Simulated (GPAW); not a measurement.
**Se K ELNES/XANES of RbCo2Se2 (I4/mmm) from DFT**

What does one-electron theory with a core hole give for the Se K edge of RbCo2Se2 (I4/mmm)?

Method: X-ray absorption from dipole matrix elements to empty bands, plane-wave PAW LDA, in GPAW 26.7.0.

Most raw output is cut from this account.

**1. Set-up**

The structure is tetragonal, space group I4/mmm (No. 139). Conventional cell: a = 3.917 Å, b = 3.917 Å, c = 13.952 Å, α = 90.00°, β = 90.00°, γ = 90.00°. Nearest to Rb lie 8 Se at 3.52 Å and 4 Rb at 3.92 Å. Nearest to Se lie 4 Co at 2.36 Å and 4 Rb at 3.52 Å. Nearest to Co lie 4 Se at 2.36 Å. Farther neighbours and most contacts between anions are not listed.

**2. Ground state of the crystal**

A plain self-consistent run shows whether there is a gap and which moments survive; both decide the set-up of the core-hole run.

File scf.py:

```python
import numpy as np
from ase import Atoms
from ase.parallel import parprint, paropen
from gpaw import GPAW, PW, FermiDirac, Mixer, MixerDif, setup_paths
from gpaw.test import gen
setup_paths.insert(0, '.')
gen('Se', name='nch1s', xcname='LDA', corehole=(1, 0, 0), write_xml=True)
from gpaw.mpi import world
world.barrier()

atoms = Atoms('RbSe2Co2',
    cell=[[-1.958715, 1.958715, 6.976112],
     [1.958715, -1.958715, 6.976112],
     [1.958715, 1.958715, -6.976112]],
    scaled_positions=[[0, 0, 0],
     [0.655915, 0.655915, 0],
     [0.344085, 0.344085, 0],
     [0.25, 0.75, 0.5],
     [0.75, 0.25, 0.5]],
    magmoms=[0.0, 0.0, 0.0, 3.0, -3.0],
    pbc=True)
atoms.calc = calc = GPAW(legacy_gpaw=True, mode=PW(430, force_complex_dtype=True), xc='LDA', setups={1: 'nch1s'},
    kpts={'size': (5, 5, 5), 'gamma': True}, occupations=FermiDirac(0.05),
    charge=0, mixer=MixerDif(0.05, 8, 50), maxiter=150,
    convergence={'density': 0.0001, 'eigenstates': 1e-6}, txt='scf.txt')
energy = atoms.get_potential_energy() + calc.get_reference_energy()
ef = calc.get_fermi_level()
out = dict(energy=energy, fermi=ef, forces=atoms.get_forces().tolist(), magmoms=atoms.get_magnetic_moments().tolist())
parprint(f'all-electron energy {energy:.4f} eV, Fermi level {ef:.4f} eV')
ev = np.array([[calc.get_eigenvalues(k, s) for k in range(len(calc.get_ibz_k_points()))] for s in range(calc.get_number_of_spins())])
out['homo'], out['lumo'], out['counts'] = ev[ev < ef].max(), ev[ev > ef].min(), sorted(set((ev < ef).sum((0, 2)).tolist()))
out['filled'] = (ev[:, 0] < ef).sum(1).tolist()
import json
with paropen('out.json', 'w') as f:
    json.dump(out, f)
```

Command:

```
> OMP_NUM_THREADS=1 mpirun -n 4 gpaw python scf.py
```

Wall time 64 s (4 MPI ranks of Intel Xeon Platinum 8488C (Sapphire Rapids), shared host); peak memory 0.42 GiB.

The mesh shows no gap, so the system is treated as a metal and the core electron is put at the Fermi level (neutral cell).

**3. Reference energy of the supercell**

The photon energy needs a difference of total energies, so the cell and mesh of the coming hole run are first run without a hole.

scf.py, as its differences from that of step 2:

```diff
@@ -10,15 +10,20 @@
 
-atoms = Atoms('RbSe2Co2',
-    cell=[[-1.958715, 1.958715, 6.976112],
-     [1.958715, -1.958715, 6.976112],
-     [1.958715, 1.958715, -6.976112]],
+atoms = Atoms('Rb2Se4Co4',
+    cell=[[3.91743, -3.91743, 0],
+     [3.91743, 3.91743, 0],
+     [-1.958715, 1.958715, 6.976112]],
     scaled_positions=[[0, 0, 0],
-     [0.655915, 0.655915, 0],
-     [0.344085, 0.344085, 0],
-     [0.25, 0.75, 0.5],
-     [0.75, 0.25, 0.5]],
-    magmoms=[0.0, 0.0, 0.0, 3.0, -3.0],
+     [0.5, 0.5, 0],
+     [0.655915, 0, 0.31183],
+     [0.155915, 0.5, 0.31183],
+     [0.344085, 0, 0.68817],
+     [0.844085, 0.5, 0.68817],
+     [0.5, 0.25, 0.5],
+     [0, 0.75, 0.5],
+     [0, 0.25, 0.5],
+     [0.5, 0.75, 0.5]],
+    magmoms=[0.0, 0.0, 0.0, 0.0, 0.0, 0.0, 3.0, 3.0, -3.0, -3.0],
     pbc=True)
-atoms.calc = calc = GPAW(legacy_gpaw=True, mode=PW(430, force_complex_dtype=True), xc='LDA', setups={1: 'nch1s'},
-    kpts={'size': (5, 5, 5), 'gamma': True}, occupations=FermiDirac(0.05),
+atoms.calc = calc = GPAW(legacy_gpaw=True, mode=PW(430, force_complex_dtype=True), xc='LDA', setups={2: 'nch1s'},
+    kpts={'size': (3, 3, 3), 'gamma': True}, occupations=FermiDirac(0.1),
     charge=0, mixer=MixerDif(0.05, 8, 50), maxiter=150,
```

The job ended after 37 s (4 MPI ranks; peak memory 0.3 GiB).

Reference energy: -577495.453 eV with the cores included.

**4. Spectrum with XCH, Se atom 2**

The holes are 5.5 Å apart. In GPAW the data set carries the hole's charge, so charge=0 means a charged cell and charge=-1 a neutral one. The excited electron is kept in the cell, where it fills the lowest empty states and screens the hole. After the field has converged, empty bands are computed with the density fixed and the dipole matrix elements are summed.

The absorber has 4 Co at 2.36 Å (4-fold, site symmetry 4mm).

File xas.py:

```python
import numpy as np
from ase import Atoms
from ase.parallel import parprint, paropen
from gpaw import GPAW, PW, FermiDirac, Mixer, MixerDif, setup_paths
from gpaw.test import gen
setup_paths.insert(0, '.')
gen('Se', name='fch1s', xcname='LDA', corehole=(1, 0, 1), write_xml=True)
from gpaw.mpi import world
world.barrier()

atoms = Atoms('Rb2Se4Co4',
    cell=[[3.91743, -3.91743, 0],
     [3.91743, 3.91743, 0],
     [-1.958715, 1.958715, 6.976112]],
    scaled_positions=[[0, 0, 0],
     [0.5, 0.5, 0],
     [0.655915, 0, 0.31183],
     [0.155915, 0.5, 0.31183],
     [0.344085, 0, 0.68817],
     [0.844085, 0.5, 0.68817],
     [0.5, 0.25, 0.5],
     [0, 0.75, 0.5],
     [0, 0.25, 0.5],
     [0.5, 0.75, 0.5]],
    magmoms=[0.0, 0.0, 0.0, 0.0, 0.0, 0.0, 3.0, 3.0, -3.0, -3.0],
    pbc=True)
atoms.calc = calc = GPAW(legacy_gpaw=True, mode=PW(430, force_complex_dtype=True), xc='LDA', setups={2: 'fch1s'},
    kpts={'size': (3, 3, 3), 'gamma': True}, occupations=FermiDirac(0.1),
    charge=-1, mixer=MixerDif(0.05, 8, 50), maxiter=150,
    convergence={'density': 0.0001, 'eigenstates': 1e-6}, txt='scf.txt')
energy = atoms.get_potential_energy() + calc.get_reference_energy()
ef = calc.get_fermi_level()
out = dict(energy=energy, fermi=ef, forces=atoms.get_forces().tolist(), magmoms=atoms.get_magnetic_moments().tolist())
parprint(f'all-electron energy {energy:.4f} eV, Fermi level {ef:.4f} eV')
ev = np.array([[calc.get_eigenvalues(k, s) for k in range(len(calc.get_ibz_k_points()))] for s in range(calc.get_number_of_spins())])
out['homo'], out['lumo'], out['counts'] = ev[ev < ef].max(), ev[ev > ef].min(), sorted(set((ev < ef).sum((0, 2)).tolist()))
out['filled'] = (ev[:, 0] < ef).sum(1).tolist()

from ase.units import Ha
from gpaw.xas import dipole_matrix_elements
nb = int(calc.get_number_of_electrons() / 2) + 150
top, nb = nb, nb + 8 + nb // 12
nscf = calc.fixed_density(kpts={'size': (4, 3, 4), 'gamma': True}, nbands=nb,
    convergence={'bands': top, 'eigenstates': 5e-3}, maxiter=60, txt='nscf.txt')
cell = atoms.cell.array
ops = [cell.T @ U.T @ np.linalg.inv(cell.T) for U in nscf.wfs.kd.symmetry.op_scc]
E = np.arange(-6, 34, 0.1)
fwhm = np.interp(E, [4, 25], [2.33, 3.5])
Y, X, zero, highest = 0, 0, 1e9, 1e9
for spin in range(nscf.get_number_of_spins()):
    wfs = nscf.wfs
    mine = wfs.bd.get_slice()  # this rank's bands
    A = dipole_matrix_elements(wfs.setups[2])
    eps = np.zeros((wfs.kd.nibzkpts, nb))
    d = np.zeros((3, A.shape[1], wfs.kd.nibzkpts, nb), complex)
    for kpt in wfs.kpt_u:
        if kpt.s == spin and 2 in kpt.P_ani:
            eps[kpt.k, mine] = kpt.eps_n * Ha
            d[:, :, kpt.k, mine] = (kpt.weight * wfs.nspins / 2) ** 0.5 * np.inner(A, kpt.P_ani[2])
    world.sum(eps)
    world.sum(d)
    T = np.einsum('amkn,bmkn->abkn', d, d.conj()).real
    T = sum(np.einsum('ai,ijkn,bj->abkn', R, T, R) for R in ops) / len(ops)
    empty = eps > ef
    zero, highest = min(zero, eps[empty].min()), min(highest, eps[:, top - 1].min())
    lines = [(eps, T, empty)] if spin == 0 else lines + [(eps, T, empty)]
for eps, T, empty in lines:
    f = np.einsum('aakn->akn', T).reshape(3, -1)
    x = eps.ravel() - zero
    w = np.interp(x, E, fwhm) / 2.35482
    g = np.exp(-0.5 * ((E[:, None] - x) / w) ** 2) / (w * (2 * np.pi) ** 0.5)
    Y = Y + (f * empty.ravel()) @ g.T
    X = X + (f * ~empty.ravel()) @ g.T
out.update(E=E.round(2).tolist(), xas=Y.tolist(), xes=X.tolist(), zero=zero, valid=highest - zero, nk=len(eps), nb=nb)
for i in range(0, len(E), 10):
    parprint(f'{E[i]:7.2f}', *(f'{v:10.3e}' for v in Y[:, i]))
import json
with paropen('out.json', 'w') as f:
    json.dump(out, f)
```

Command:

```
> OMP_NUM_THREADS=1 mpirun -n 4 gpaw python xas.py
```

Elapsed: 4 min, on 4 MPI ranks; peak memory 0.61 GiB.

The Se K spectrum, Se atom 2, excited-electron core hole (neutral cell) (energy from the lowest empty level; intensity scaled to a mean of 1 over the first 20 eV; polarised curves are means over the symmetry-equivalent atoms):

```
E (eV)  isotropic  ε ⊥ c  ε ∥ c
  -2.0       0.05   0.06   0.05
  -1.4       0.17   0.19   0.14
  -0.8       0.39   0.44   0.31
  -0.2       0.64   0.71   0.49
   0.4       0.75   0.85   0.55
   1.0       0.69   0.78   0.51
   1.6       0.57   0.62   0.48
   2.2       0.56   0.55   0.58
   2.8       0.67   0.62   0.78
   3.4       0.87   0.81   0.99
   4.0       1.11   1.07   1.19
   4.6       1.37   1.37   1.38
   5.2       1.62   1.64   1.57
   5.8       1.76   1.80   1.68
   6.4       1.80   1.85   1.68
   7.0       1.73   1.79   1.60
   7.6       1.57   1.63   1.45
   8.2       1.35   1.38   1.28
   8.8       1.12   1.12   1.14
   9.4       0.95   0.91   1.04
  10.0       0.84   0.78   0.96
  10.6       0.77   0.72   0.87
  11.2       0.70   0.68   0.74
  11.8       0.64   0.66   0.61
  12.4       0.61   0.65   0.53
  13.0       0.62   0.67   0.53
  13.6       0.67   0.71   0.58
  14.2       0.73   0.77   0.66
  14.8       0.80   0.83   0.75
  15.4       0.87   0.89   0.83
  16.0       0.93   0.95   0.90
  16.6       0.99   1.00   0.97
  17.2       1.05   1.05   1.05
  17.8       1.08   1.06   1.12
  18.4       1.10   1.06   1.17
  19.0       1.08   1.03   1.17
  19.6       1.04   1.00   1.11
  20.2       0.98   0.96   1.01
  20.8       0.92   0.92   0.91
  21.4       0.87   0.88   0.83
  22.0       0.83   0.85   0.79
  22.6       0.82   0.83   0.79
  23.2       0.81   0.82   0.80
  23.8       0.81   0.81   0.81
  24.4       0.82   0.81   0.83
  25.0       0.83   0.82   0.85
  25.6       0.85   0.84   0.87
  26.2       0.87   0.87   0.89
  26.8       0.89   0.89   0.89
  27.4       0.89   0.90   0.89
  28.0       0.89   0.89   0.88
  28.6       0.88   0.88   0.87
  29.2       0.86   0.87   0.85
  29.8       0.85   0.85   0.84
  30.4       0.84   0.84   0.83
  31.0       0.84   0.84   0.84
  31.6       0.86   0.85   0.89
```

Main maxima below 30 eV (height): 0.4 eV (0.75), 6.2 eV (1.80), 18.4 eV (1.10) and 27.4 eV (0.89). A K edge sees empty p states; the first features are Se p mixed into the empty d states of the Co neighbours, and the broad ones above probably into the cations' higher empty bands.

The energy difference (zero at 12637 eV) isn't read as a photon energy: for so heavy an absorber the terms left out (the hole's spin, the functional's error) amount to tens of eV or more.

**5. Reference energy of the cell**

The cell and mesh change for the next run, so it gets a reference energy of its own.

scf.py, as its differences from that of step 3:

```diff
@@ -10,20 +10,15 @@
 
-atoms = Atoms('Rb2Se4Co4',
-    cell=[[3.91743, -3.91743, 0],
-     [3.91743, 3.91743, 0],
-     [-1.958715, 1.958715, 6.976112]],
+atoms = Atoms('RbSe2Co2',
+    cell=[[0, -3.91743, 0],
+     [-3.91743, 0, 0],
+     [1.958715, -1.958715, -6.976112]],
     scaled_positions=[[0, 0, 0],
-     [0.5, 0.5, 0],
-     [0.655915, 0, 0.31183],
-     [0.155915, 0.5, 0.31183],
-     [0.344085, 0, 0.68817],
-     [0.844085, 0.5, 0.68817],
-     [0.5, 0.25, 0.5],
-     [0, 0.75, 0.5],
-     [0, 0.25, 0.5],
-     [0.5, 0.75, 0.5]],
-    magmoms=[0.0, 0.0, 0.0, 0.0, 0.0, 0.0, 3.0, 3.0, -3.0, -3.0],
+     [0.655915, 0.344085, 0.68817],
+     [0.344085, 0.655915, 0.31183],
+     [0.25, 0.25, 0.5],
+     [0.75, 0.75, 0.5]],
+    magmoms=[0.0, 0.0, 0.0, 3.0, -3.0],
     pbc=True)
-atoms.calc = calc = GPAW(legacy_gpaw=True, mode=PW(430, force_complex_dtype=True), xc='LDA', setups={2: 'nch1s'},
-    kpts={'size': (3, 3, 3), 'gamma': True}, occupations=FermiDirac(0.1),
+atoms.calc = calc = GPAW(legacy_gpaw=True, mode=PW(430, force_complex_dtype=True), xc='LDA', setups={1: 'nch1s'},
+    kpts={'size': (4, 4, 4), 'gamma': True}, occupations=FermiDirac(0.1),
     charge=0, mixer=MixerDif(0.05, 8, 50), maxiter=150,
```

Command:

```
> OMP_NUM_THREADS=1 mpirun -n 4 gpaw python scf.py
```

Elapsed: 40 s, on 4 MPI ranks; peak memory 0.42 GiB.

**6. Spectrum with XCH, Se atom 2**

A smaller cell brings the holes closer; here they are 3.9 Å apart.

Changed against the first core-hole run: supercell atoms from 10 to 5; the field's mesh follows (3×3×3 to 4×4×4).

xas.py, as its differences from that of step 4:

```diff
@@ -10,20 +10,15 @@
 
-atoms = Atoms('Rb2Se4Co4',
-    cell=[[3.91743, -3.91743, 0],
-     [3.91743, 3.91743, 0],
-     [-1.958715, 1.958715, 6.976112]],
+atoms = Atoms('RbSe2Co2',
+    cell=[[0, -3.91743, 0],
+     [-3.91743, 0, 0],
+     [1.958715, -1.958715, -6.976112]],
     scaled_positions=[[0, 0, 0],
-     [0.5, 0.5, 0],
-     [0.655915, 0, 0.31183],
-     [0.155915, 0.5, 0.31183],
-     [0.344085, 0, 0.68817],
-     [0.844085, 0.5, 0.68817],
-     [0.5, 0.25, 0.5],
-     [0, 0.75, 0.5],
-     [0, 0.25, 0.5],
-     [0.5, 0.75, 0.5]],
-    magmoms=[0.0, 0.0, 0.0, 0.0, 0.0, 0.0, 3.0, 3.0, -3.0, -3.0],
+     [0.655915, 0.344085, 0.68817],
+     [0.344085, 0.655915, 0.31183],
+     [0.25, 0.25, 0.5],
+     [0.75, 0.75, 0.5]],
+    magmoms=[0.0, 0.0, 0.0, 3.0, -3.0],
     pbc=True)
-atoms.calc = calc = GPAW(legacy_gpaw=True, mode=PW(430, force_complex_dtype=True), xc='LDA', setups={2: 'fch1s'},
-    kpts={'size': (3, 3, 3), 'gamma': True}, occupations=FermiDirac(0.1),
+atoms.calc = calc = GPAW(legacy_gpaw=True, mode=PW(430, force_complex_dtype=True), xc='LDA', setups={1: 'fch1s'},
+    kpts={'size': (4, 4, 4), 'gamma': True}, occupations=FermiDirac(0.1),
     charge=-1, mixer=MixerDif(0.05, 8, 50), maxiter=150,
@@ -40,5 +35,5 @@
 from gpaw.xas import dipole_matrix_elements
-nb = int(calc.get_number_of_electrons() / 2) + 150
+nb = int(calc.get_number_of_electrons() / 2) + 77
 top, nb = nb, nb + 8 + nb // 12
-nscf = calc.fixed_density(kpts={'size': (4, 3, 4), 'gamma': True}, nbands=nb,
+nscf = calc.fixed_density(kpts={'size': (5, 5, 5), 'gamma': True}, nbands=nb,
     convergence={'bands': top, 'eigenstates': 5e-3}, maxiter=60, txt='nscf.txt')
@@ -52,3 +47,3 @@
     mine = wfs.bd.get_slice()  # this rank's bands
-    A = dipole_matrix_elements(wfs.setups[2])
+    A = dipole_matrix_elements(wfs.setups[1])
     eps = np.zeros((wfs.kd.nibzkpts, nb))
@@ -56,5 +51,5 @@
     for kpt in wfs.kpt_u:
-        if kpt.s == spin and 2 in kpt.P_ani:
+        if kpt.s == spin and 1 in kpt.P_ani:
             eps[kpt.k, mine] = kpt.eps_n * Ha
-            d[:, :, kpt.k, mine] = (kpt.weight * wfs.nspins / 2) ** 0.5 * np.inner(A, kpt.P_ani[2])
+            d[:, :, kpt.k, mine] = (kpt.weight * wfs.nspins / 2) ** 0.5 * np.inner(A, kpt.P_ani[1])
     world.sum(eps)
```

Command:

```
> OMP_NUM_THREADS=1 mpirun -n 4 gpaw python xas.py
```

It took 2.2 min on 4 MPI ranks; peak memory 0.56 GiB.

These settings depart from the first run's and aren't meant as converged.

The scaled spectrum changes by 6 % r.m.s. The highest intensity below 24 eV stays at 6.2 eV.

```
E (eV)  first run  this run
  -2.0       0.05      0.05
  -0.5       0.52      0.47
   1.0       0.69      0.63
   2.5       0.60      0.67
   4.0       1.11      1.22
   5.5       1.70      1.75
   7.0       1.73      1.70
   8.5       1.23      1.12
  10.0       0.84      0.77
  11.5       0.67      0.60
  13.0       0.62      0.64
  14.5       0.77      0.87
  16.0       0.93      0.94
  17.5       1.07      1.01
  19.0       1.08      1.10
  20.5       0.95      1.00
  22.0       0.83      0.81
  23.5       0.81      0.76
  25.0       0.83      0.79
  26.5       0.88      0.88
  28.0       0.89      0.92
  29.5       0.85      0.86
  31.0       0.84      0.81
```

**7. Runs not followed above**

These runs aren't followed: redraws of a spectrum that repeat one shown, runs with a planted fault or a state judged unsound, or a program's part that gave no sound spectrum.

| program | step | status | elapsed |
| --- | --- | --- | --- |
| GPAW | spectrum with XCH | converged | 4 min |

**8. Outcome**

```
absorber and edge             : Se K, atom 2 of the ground-state input (counted from 1)
surroundings                  : 4 Co at 2.36 Å (4-fold, site symmetry 4mm)
highest intensity below 24 eV : 6.2 eV above the zero, height 1.80
```

In words: The Se K edge of atom 2, with 4 Co at 2.36 Å (4-fold, site symmetry 4mm), has its highest intensity of the first 24 eV at 6.2 eV above the zero, 1.8 times the mean level of the first 20 eV (Gaussian full width 2.33 eV up to 4 eV, rising linearly to 3.5 eV at 25 eV). A cell with holes 3.9 Å apart changes the curve by 6 % r.m.s. (5 % after the best shift). At the Se K edge of atom 2 polarisation matters most near 0.6 eV, where the curves differ by 0.3 on this scale. 1 further run of this session is left out of this account as redundant. The hole lies in one spin channel, while the script sums the empty states of both and takes the lower zero; where the two channels are split, this blurs and shifts the curve. The script folds with a Gaussian, whereas the core hole's own line is a Lorentzian, so the onset is too steep and the first peak too high. The unit cell's mesh shows no gap over 0.35 eV. That is right for a metallic compound; for a small-gap or correlated insulator it would be the fault of the functional or of the assumed magnetic order, and the hole would be screened too well. The starting moments shrank to 0.00 μB or less, so this is hardly a magnetic state. The holes are only 5.5 Å apart, so the shape is probably not converged with cell size; no larger cell was run here. The mesh is coarse (0.38 Å⁻¹ between points), so small maxima may be mesh ripples. Lifetime broadening is put in by hand, and intensities beyond about 20 eV depend on it and on the partial waves. The structure is a computed Materials Project entry and may be a hypothetical form.

[Logs are printed without paths, hosts, clocks, repeated set-up lines and the standing remarks that a program may print on its own settings, such as how far it seeks lower states.]

[Hosts, paths, dates, database ids (printed as entryN), source tags and the programs' standing remarks are cut or masked in the printed files.]

[Lists of maxima count a maximum above −3 eV only where it reaches 4 % of the highest in the window and stands out from its surroundings by 2 % of it (1.5 % where it reaches 55 %); shoulders and weaker maxima are passed over, and of the rest the first, up to two pre-edge ones and the few strongest are named.]
